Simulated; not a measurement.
# W_Hf (+1) in a 96-atom cell of HfO2 (P2_1/c)

One charge state (+1) of a substitutional impurity in HfO2 (P2_1/c), run in a cell of 96 host atoms with 1 Hf taken out and 1 W put in.

Program: an electronic-structure code. Level of theory: plane-wave PAW DFT, r2SCAN; relaxation and single points of a defect supercell at fixed charge in a uniform background. Results are calculated unless marked as measured.

**1. The structure**

The cell holds 96 atoms: 31 Hf, 64 O and 1 W. Cell: a = 10.229 Å, b = 10.363 Å, c = 10.593 Å, α = 90.0°, β = 99.5°, γ = 90.0°. It derives from HfO2 (space group P2_1/c). Nearest the centre at fractional (0.638, 0.521, 0.604): W88 at 0.00 Å, O93 at 2.04 Å, O22 at 2.05 Å, O68 at 2.14 Å, O84 at 2.14 Å, O91 at 2.16 Å, O53 at 2.24 Å, O90 at 2.25 Å. The cell carries charge +1.

Screening for the image-charge correction: ε∞ = principal values (4.68, 5.06, 5.10), ε0 = principal values (15.30, 19.46, 21.76), computed on the host (DFPT, PBEsol, on the r2SCAN cell), and a cell off the functional's own equilibrium shifts the ionic part.

The cell's shortest repeat is 10.2 Å.

The run is spin-polarised, with the moment locked to 1 μB.

**2. Geometry, r2SCAN**

Each atom starts 0.05 Å or so off its site in a random direction. Forces are taken at one point at (¼, ¼, ¼). The cell holds 1 electron fewer than the neutral one, with a uniform background that keeps it neutral on the whole. The electron count is odd, so at least one spin is unpaired; this run locks the moment at 1 μB.

Input file qp1_M1.relax/input.yaml:

```yaml
crystal:
  lattice:
    - [10.22945049, 0.0, 0.00878192]
    - [0.0, 10.36262867, 0.0]
    - [-1.7504376, 0.0, 10.44767514]
  atoms:
    - { symbol: Hf, position: [0.13808867, 0.22908642, 0.35413071] }
    - { symbol: Hf, position: [0.36191133, 0.47908642, 0.39586929] }
[... 2 atom lines left out ...]
    - { symbol: O, position: [0.22399849, 0.37118579, 0.48921096] }
[... 5 atom lines left out ...]
    - { symbol: O, position: [0.46502867, 0.33326232, 0.32786839] }
[... 2 atom lines left out ...]
    - { symbol: Hf, position: [0.36191133, 0.47908642, 0.89586929] }
    - { symbol: Hf, position: [0.36191133, 0.27091358, 0.64586929] }
[... 6 atom lines left out ...]
    - { symbol: O, position: [0.46502867, 0.41673768, 0.57786839] }
    - { symbol: O, position: [0.46502867, 0.33326232, 0.82786839] }
[... 6 atom lines left out ...]
    - { symbol: O, position: [0.27600151, 0.62118579, 0.26078904] }
[... 4 atom lines left out ...]
    - { symbol: O, position: [0.46502867, 0.83326232, 0.32786839] }
    - { symbol: O, position: [0.03497133, 0.58326232, 0.42213161] }
[... 2 atom lines left out ...]
    - { symbol: Hf, position: [0.36191133, 0.77091358, 0.64586929] }
[... 2 atom lines left out ...]
    - { symbol: O, position: [0.27600151, 0.62118579, 0.76078904] }
    - { symbol: O, position: [0.27600151, 0.62881421, 0.51078904] }
[... 1 atom line left out ...]
    - { symbol: O, position: [0.03497133, 0.66673768, 0.67213161] }
    - { symbol: O, position: [0.46502867, 0.91673768, 0.57786839] }
    - { symbol: O, position: [0.46502867, 0.83326232, 0.82786839] }
    - { symbol: O, position: [0.03497133, 0.58326232, 0.92213161] }
    - { symbol: Hf, position: [0.63808867, 0.22908642, 0.35413071] }
    - { symbol: Hf, position: [0.86191133, 0.47908642, 0.39586929] }
[... 2 atom lines left out ...]
    - { symbol: O, position: [0.72399849, 0.37118579, 0.48921096] }
[... 2 atom lines left out ...]
    - { symbol: O, position: [0.72399849, 0.37881421, 0.23921096] }
[... 4 atom lines left out ...]
    - { symbol: Hf, position: [0.63808867, 0.22908642, 0.85413071] }
    - { symbol: Hf, position: [0.86191133, 0.47908642, 0.89586929] }
    - { symbol: Hf, position: [0.86191133, 0.27091358, 0.64586929] }
[... 1 atom line left out ...]
    - { symbol: O, position: [0.72399849, 0.37118579, 0.98921096] }
    - { symbol: O, position: [0.77600151, 0.12118579, 0.76078904] }
    - { symbol: O, position: [0.77600151, 0.12881421, 0.51078904] }
    - { symbol: O, position: [0.72399849, 0.37881421, 0.73921096] }
    - { symbol: O, position: [0.53497133, 0.16673768, 0.67213161] }
    - { symbol: O, position: [0.96502867, 0.41673768, 0.57786839] }
    - { symbol: O, position: [0.96502867, 0.33326232, 0.82786839] }
[... 1 atom line left out ...]
    - { symbol: Hf, position: [0.63808867, 0.72908642, 0.35413071] }
[... 3 atom lines left out ...]
    - { symbol: O, position: [0.72399849, 0.87118579, 0.48921096] }
    - { symbol: O, position: [0.77600151, 0.62118579, 0.26078904] }
    - { symbol: O, position: [0.77600151, 0.62881421, 0.01078904] }
[... 1 atom line left out ...]
    - { symbol: O, position: [0.53497133, 0.66673768, 0.17213161] }
[... 2 atom lines left out ...]
    - { symbol: O, position: [0.53497133, 0.58326232, 0.42213161] }
    - { symbol: Hf, position: [0.63808867, 0.72908642, 0.85413071] }
[... 1 atom line left out ...]
    - { symbol: Hf, position: [0.86191133, 0.77091358, 0.64586929] }
    - { symbol: W, position: [0.63808867, 0.52091358, 0.60413071], spin: 1.0 }
[... 1 atom line left out ...]
    - { symbol: O, position: [0.77600151, 0.62118579, 0.76078904] }
    - { symbol: O, position: [0.77600151, 0.62881421, 0.51078904] }
    - { symbol: O, position: [0.72399849, 0.87881421, 0.73921096] }
    - { symbol: O, position: [0.53497133, 0.66673768, 0.67213161] }
[... 2 atom lines left out ...]
    - { symbol: O, position: [0.53497133, 0.58326232, 0.92213161] }
  host:
    repeats: [2, 2, 2]
    atoms:
      - { symbol: Hf, position: [0.27617734, 0.45817284, 0.70826142] }
      - { symbol: Hf, position: [0.72382266, 0.95817284, 0.79173858] }
      # ... 10 more atoms of the perfect host
total_charge: 1
basis:
  ecutwfc: 500
  xc_grid: 2
hamiltonian:
  xc: r2scan
  pseudopotentials: { kind: paw, paw: { folder: soft_1 } }
kpoints:
  mp_grid: { grid: [1, 1, 1], shift: [0.25, 0.25, 0.25] }
magnetization:
  spin_polarized: true
  initial_magnetization: 1
  spin_locking: { lock_magnetization: hard }
scf:
  occupations: { method: fixed }
  max_iter: 80
output:
  forces: true
  charged_corrections:
    epsilon: [[5.04, 0.0, 0.14], [0.0, 5.06, 0.0], [0.14, 0.0, 4.74]]
    static_epsilon: [[21.35, 0.0, 1.58], [0.0, 19.46, 0.0], [1.58, 0.0, 15.71]]
    defect_position: [0.638089, 0.520914, 0.604131]
relax:
  f_tol: 0.02
  max_steps: 80
  random_displacement: { amplitude: 0.05, seed: 5358 }
checkpoint:
  write: "../qp1_M1.relax.run"
  compress: false
  write_wavefunctions: true
  write_every: 100000
```

Launch:

```console
dft run input.yaml --threads 32 --pin off --max-ram 56524MiB --backend cuda --events-out ev --progress --plain --runs-dir out --max-vram 78GiB
```

What it wrote:

```text
Warning: This run holds its total moment fixed (magnetization.spin_locking.lock_magnetization: hard) and mixes its density by anderson or broyden (scf.mixing.algorithm, typed or taken by auto). Slabs  [...]
Engine: dft, aarch64-unknown-linux-gnu
[...]
Pseudopotential: Hf, paw, valence charge 26, recommended cutoff 500 eV (meta_gga), soft_1/Hf.paw
Pseudopotential: O, paw, valence charge 6, recommended cutoff 500 eV (meta_gga), soft_1/O.paw
Pseudopotential: W, paw, valence charge 14, recommended cutoff 500 eV (meta_gga), soft_1/W.paw
Functional definition: r2SCAN
[...]
Crystal: 96 atoms, lattice volume = 1107.655 Å³
Basis set: ecut = 500 eV, 28081 PW (Γ), exchange–correlation on 150×160×160 points (8 copies of the dense FFT grid, shifted against one another)
Bands: 723, of which v1, the nominal top of the filled ones, is band 602 counted from 1 (601 counted from 0)
[...]
Functional: x = r2scan, c = r2scan; τ floored in thin density (d = 2e-4 eV/Å³)
SCF iter   1: F=—  HF=-534775.251968 eV  |F-HF|=—  |Δ(HF+E_count)|=         —  Δρ=5.28e-2 (↑5.28e-2 ↓4.92e-2)  dr2=1.87e2  dr2_τ=1.81e0  dr2_m=4.00e-1  M=1.000 μB ∫|m|=1.080 μB  β_m=1.20  ethr=3.10e-3 [...]
[...]
spin=Collinear: Resta preconditioning applied to the charge; magnetization (m = ρ↑ − ρ↓) channel mixes plain (no charge-response kernel on spin).
SCF iter   2: F=—  HF=-534749.231002 eV  |F-HF|=—  |Δ(HF+E_count)|=    2.60e1  Δρ=3.40e-2 (↑3.32e-2 ↓3.40e-2)  dr2=7.56e1  dr2_τ=4.97e-1  dr2_m=1.27e-2  M=1.000 μB ∫|m|=1.114 μB  β_m=1.20  ethr=3.10e- [...]
[...]
SCF 1 converged in 17 iterations: F = -534739.832033 eV  dr2 = 1.33e-6
[...]
SCF 4 converged in 7 iterations: F = -534742.726477 eV  dr2 = 2.17e-5
[...]
SCF 7 converged in 10 iterations: F = -534742.732842 eV  dr2 = 1.12e-8
[...]
SCF 8 converged in 2 iterations: F = -534742.732842 eV  dr2 = 8.59e-9
[...]
```

The job ended after 20 s (1 × NVIDIA GB200 with 32 threads of Arm Neoverse V2, shared host; peak memory 4.2 GiB; 61 s of CPU time).

Relaxation path:

```tsv
step	energy less that of the first step (eV)	largest force component (eV/Å)
1	0.0000	2.9948
2	-2.1367	1.2662
3	-2.8377	0.4396
4	-2.8944	0.1371
5	-2.8992	0.1601
6	-2.9006	0.0342
7	-2.9008	0.0077
```

The atoms that moved most (Å, from the sites as typed, ahead of the random displacement, the mean shift of all atoms taken out):

```tsv
atom	dx	dy	dz	length
O22	0.134	-0.014	0.019	0.136
O68	-0.080	0.047	-0.056	0.108
O91	-0.068	-0.039	0.050	0.093
O84	0.029	-0.014	0.084	0.090
O93	0.055	-0.065	-0.026	0.089
O5	0.071	0.007	0.015	0.073
O90	-0.041	-0.025	-0.043	0.065
O53	-0.032	0.045	0.011	0.057
```

The largest force component ends at 0.0077 eV/Å, within the tolerance of 0.02 eV/Å. The energy fell by 2.90 eV, counted from the randomly displaced start.

Neighbours of W88 at the end:

```tsv
atom	distance (Å)
O93	1.919
O22	1.952
O84	2.023
O91	2.058
O68	2.086
O90	2.185
O53	2.214
Hf2	3.307
```

**3. Single point on the relaxed structure**

Defect states can disperse in a cell of this size, so the energy is taken again at a 2×2×2 shifted mesh, on the relaxed structure. This run also reports how far each state near the gap is spread, and the spin density at the nuclei.

The sampling is now a 2×2×2 shifted mesh.

Input file qp1_M1.point/input.yaml:

```yaml
crystal:
  checkpoint: "../qp1_M1.relax.run"
  host: checkpoint
total_charge: 1
basis:
  ecutwfc: 500
  xc_grid: 2
hamiltonian:
  xc: r2scan
  pseudopotentials: { kind: paw, paw: { folder: soft_1 } }
kpoints:
  mp_grid: { grid: [2, 2, 2], shift: [0.5, 0.5, 0.5] }
magnetization:
  spin_polarized: true
  initial_magnetization: 1
  spin_locking: { lock_magnetization: hard }
scf:
  occupations: { method: fermi_dirac, width: 0.01 }
  max_iter: 80
output:
  forces: true
  eigenvalues: true
  charged_corrections:
    epsilon: [[5.04, 0.0, 0.14], [0.0, 5.06, 0.0], [0.14, 0.0, 4.74]]
    static_epsilon: [[21.35, 0.0, 1.58], [0.0, 19.46, 0.0], [1.58, 0.0, 15.71]]
    defect_position: [0.638089, 0.520914, 0.604131]
  eigenstates: { localisation: true }
  populations: true
  efg: {}
checkpoint:
  read: "../qp1_M1.relax.run"
  write: "../qp1_M1.point.run"
  compress: false
  write_wavefunctions: false
  write_every: 100000
```

What it wrote:

```text
[...]
crystal.checkpoint: the structure is that of <dir>, a `relax` run, at its step 7: its result, under r2scan at a charge of 1 e; 96 atoms read, 1 with a starting moment; crystal.structure_sha256 for thi [...]
Hf, W: output.efg is read without spin–orbit coupling, which moves field gradients at and beside such atoms by some per cent and up to a factor of two; PAW files take it under magnetization.noncolline [...]
[...]
Crystal: 96 atoms, lattice volume = 1107.655 Å³
Basis set: ecut = 500 eV, 28081 PW (Γ), exchange–correlation on 150×160×160 points (8 copies of the dense FFT grid, shifted against one another)
Bands: 723, of which v1, the nominal top of the filled ones, is band 602 counted from 1 (601 counted from 0)
[...]
k-points: 4 of 8 (time reversal used)
[...]
SCF 1 converged in 8 iterations: F = -534742.724110 eV  dr2 = 4.30e-9
[...]
SCF converged after 8 iterations
[...]
--- Löwdin populations: 96 sites ---
[...]
spilling = 0.002734 (of n_electrons = 1203.000000)
[...]
```

Wall time 17 s (1 × NVIDIA GB200 with 32 threads); peak memory 5.3 GiB; 4.3 min of CPU time.

Under r2SCAN at a 2×2×2 shifted mesh the largest force component on this structure is 0.01 eV/Å.

From eigenstates.tsv, first k-point; energies on the run's zero. The participation number counts the atoms that a state is spread over, of 96; bands count from 0.

```tsv
spin	band	energy (eV)	occupation	participation	largest share on	share
down	595	12.073	1.00	39.5	O10	0.05
down	596	12.089	1.00	43.1	O59	0.05
down	597	12.170	1.00	60.3	O69	0.03
down	598	12.209	1.00	36.0	O9	0.05
down	599	12.389	1.00	21.2	O57	0.07
down	600	12.453	1.00	22.3	O21	0.06
down	601	16.179	0.00	3.0	W88	0.56
down	602	16.630	0.00	3.1	W88	0.56
down	603	17.267	0.00	4.9	W88	0.44
down	604	17.358	0.00	64.1	W88	0.04
down	605	17.423	0.00	59.3	Hf37	0.04
up	596	12.086	1.00	42.5	O59	0.05
up	597	12.167	1.00	59.9	O69	0.03
up	598	12.207	1.00	35.3	O21	0.05
up	599	12.386	1.00	21.0	O57	0.07
up	600	12.452	1.00	22.2	O21	0.06
up	601	14.915	1.00	2.7	W88	0.59
up	602	15.717	0.00	2.9	W88	0.56
up	603	16.922	0.00	3.7	W88	0.51
up	604	17.346	0.00	65.1	Hf50	0.03
up	605	17.411	0.00	62.5	Hf37	0.03
up	606	17.529	0.00	61.1	Hf38	0.04
```

Under r2SCAN at the first k-point of a 2×2×2 shifted mesh, the highest filled state is spin up, spread over 3 of 96 atoms, and the lowest empty one, 0.80 eV above it, is spin up, spread over 3 of 96 atoms.

The largest moments in the atoms' spheres: W88 0.42, O68 0.02, O22 0.01, O93 0.01, O91 0.01, O53 0.01 μB.

Isotropic hyperfine couplings from the contact spin densities (Fermi contact term with core polarisation, no dipolar part), the largest:

```tsv
atom	isotope	distance from the centre (Å)	contact spin density (e/Å³)	A (MHz)
W88	183W	0.04	-5.40	-150.8
Hf85	177Hf	3.44	0.992	26.7
Hf2	177Hf	3.32	0.342	9.2
Hf63	177Hf	3.40	0.208	5.6
Hf73	177Hf	3.43	0.208	5.6
Hf15	177Hf	3.92	0.204	5.5
Hf61	177Hf	4.03	0.191	5.1
Hf39	177Hf	3.93	0.166	4.5
O68	17O	2.05	0.0448	-4.0
O22	17O	1.95	0.0329	-3.0
```

From the caveats of place-levels on the r2SCAN run of this state at a 2×2×2 shifted mesh, each cut to its opening words:

- charge +1 (1 μB): its displacements don't fall off away from the defect: farther atoms stand 0.011 Å off the host's places
- charge +1 (1 μB): flagged: stability check not made

**4. Results**

| Property | Result |
| --- | --- |
| charge | +1 |
| total moment | 1.00 μB, locked in the input |
| energy gained in the first finished relaxation of this state as set up | 2.90 eV, from the randomly displaced start |
| largest displacement from the ideal sites | 0.14 Å |
| neighbours of W88 | O 1.92, O 1.95, O 2.02, O 2.06, O 2.09, O 2.19, O 2.21 Å |
| correction by place-levels, image charge and alignment (r2SCAN) | 0.03 eV |
| move of W88 off its site | 0.04 Å |
| highest filled state at the first k-point | spin up, spread over 3 of 96 atoms |
| lowest empty state at the first k-point | 0.80 eV above it, spin up, spread over 3 of 96 atoms |
| largest contact hyperfine coupling | -151 MHz (183W, W88) |

In words: At charge +1 the cell relaxes by 2.90 eV from its start (a figure that depends in part on that start) in its first finished relaxation; after the last one (r2SCAN) atoms stand up to 0.14 Å from the ideal sites; at the first k-point the highest filled state is spread over 3 of 96 atoms and the lowest empty one lies 0.80 eV above it. place-levels (r2SCAN) holds charge +1 at 1 μB, and puts (+2/+1) at 2.26 eV and (+1/0) at 2.82 eV above the valence top, with a gap of 4.60 eV. The energy fell by 2.901 eV from the randomly displaced start; against the sites as typed, O22 ends farthest off, by 0.14 Å, once the mean shift is taken out. Against a neutral run at the same places, place-levels reads the difference in charge as narrow (1.44 Å where it is widest against the cell, wide from 1.79 Å); the carrier so read can be that of either run. Limits: r2SCAN makes the gap too small and tends to spread out bound carriers; spin–orbit coupling, which can matter with heavy atoms, is left out.

[Logs are printed without paths, hosts, clocks, repeated set-up lines and the standing remarks that a program may print on its own settings, such as how far it seeks lower states.]

[Hosts, paths, dates, database ids (printed as entryN), source tags and the programs' standing remarks are cut or masked in the printed files.]

[A defect's name tells the site on which it was built; relaxed atoms can leave that site.]

[For some hosts the program warned that the k-mesh of the response run may be too coarse for force constants and the static dielectric constant; such warnings are not shown here.]
